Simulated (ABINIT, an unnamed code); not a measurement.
CdS (Greenockite), treated twice.

```xyz
4
Lattice="4.1370 0.0000 0.0000 -2.0685 3.5827 0.0000 0.0000 0.0000 6.7144" Properties=species:S:1:pos:R:3 pbc="T T T"
Cd    2.0685    1.1942    0.0000
Cd    0.0000    2.3885    3.3572
S     2.0685    1.1942    2.5179
S     0.0000    2.3885    5.8751
```

The cell and positions come from the Crystallography Open Database and are kept as given unless a step says otherwise.

The first (ABINIT, G0W0 on PBE, norm-conserving files, 3×3×2 mesh, 171 bands, screening to 141.5 eV, Godby-Needs plasmon pole) moved the gap on the mesh from 1.22 eV to 2.07 eV.

Q: What gap does the second give (unnamed code, G0W0 on PBE, norm-conserving files, 3×3×2 mesh, 171 bands, screening to 141.5 eV, contour deformation)?

1.96 eV, that is −0.11 eV from the first. The starting gaps already differ by −0.02 eV, and the corrections by −0.09 eV.

In the G0W0 run levels were corrected at 1 k point alone, so a gap called «on the mesh» is the least over those, and an edge elsewhere would be missed.

The 3×3×2 mesh is coarse for this cell (its supercell is 12 Å along the shortest edge). The RPA ε∞ on it, from the PBE start, is 11.61 and 13.26; such meshes misread the long-range screening, most where the gap is narrow.

Wall times in the study that this comes from, which may hold more runs than are used here (PBE, CdS, 4 atoms), on shared hosts:

| program | run | k-mesh | cutoff | bands | empty bands | screening cutoff | frequencies | hardware | wall time |
| --- | --- | --- | --- | --- | --- | --- | --- | --- | --- |
| unnamed code | G0W0 | 3×3×2 | 1278.9 eV | – | 145 | 141.5 eV | contour deformation | 4 threads of Intel Xeon Platinum 8259CL at 2.50GHz (Skylake/Cascade Lake) | 44 s |

Each time is that of one step. Some steps read the files of earlier runs, which need not all be listed here.

[Paths, hosts, dates, memory and timing lines, banners, echoed tables and standing remarks are left out of the program output.]

[Logs are printed without paths, hosts, clocks, repeated set-up lines and the standing remarks that a program may print on its own settings, such as how far it seeks lower states.]

[Runs of the session that timed out or met a known fault of the program may be left out.]

[Hosts, paths, dates, database ids (printed as entryN), source tags and the programs' standing remarks are cut or masked in the printed files.]

[G0W0 gaps are taken among the corrected bands and points alone; a level outside them can change the order at an edge.]

[Where the unnamed code stands beside ABINIT at settings called matched, ABINIT's density can come from a denser mesh and the files from another edition; pairs whose starting gaps differed by over 0.03 eV were left out, so agreement reads better than it is.]
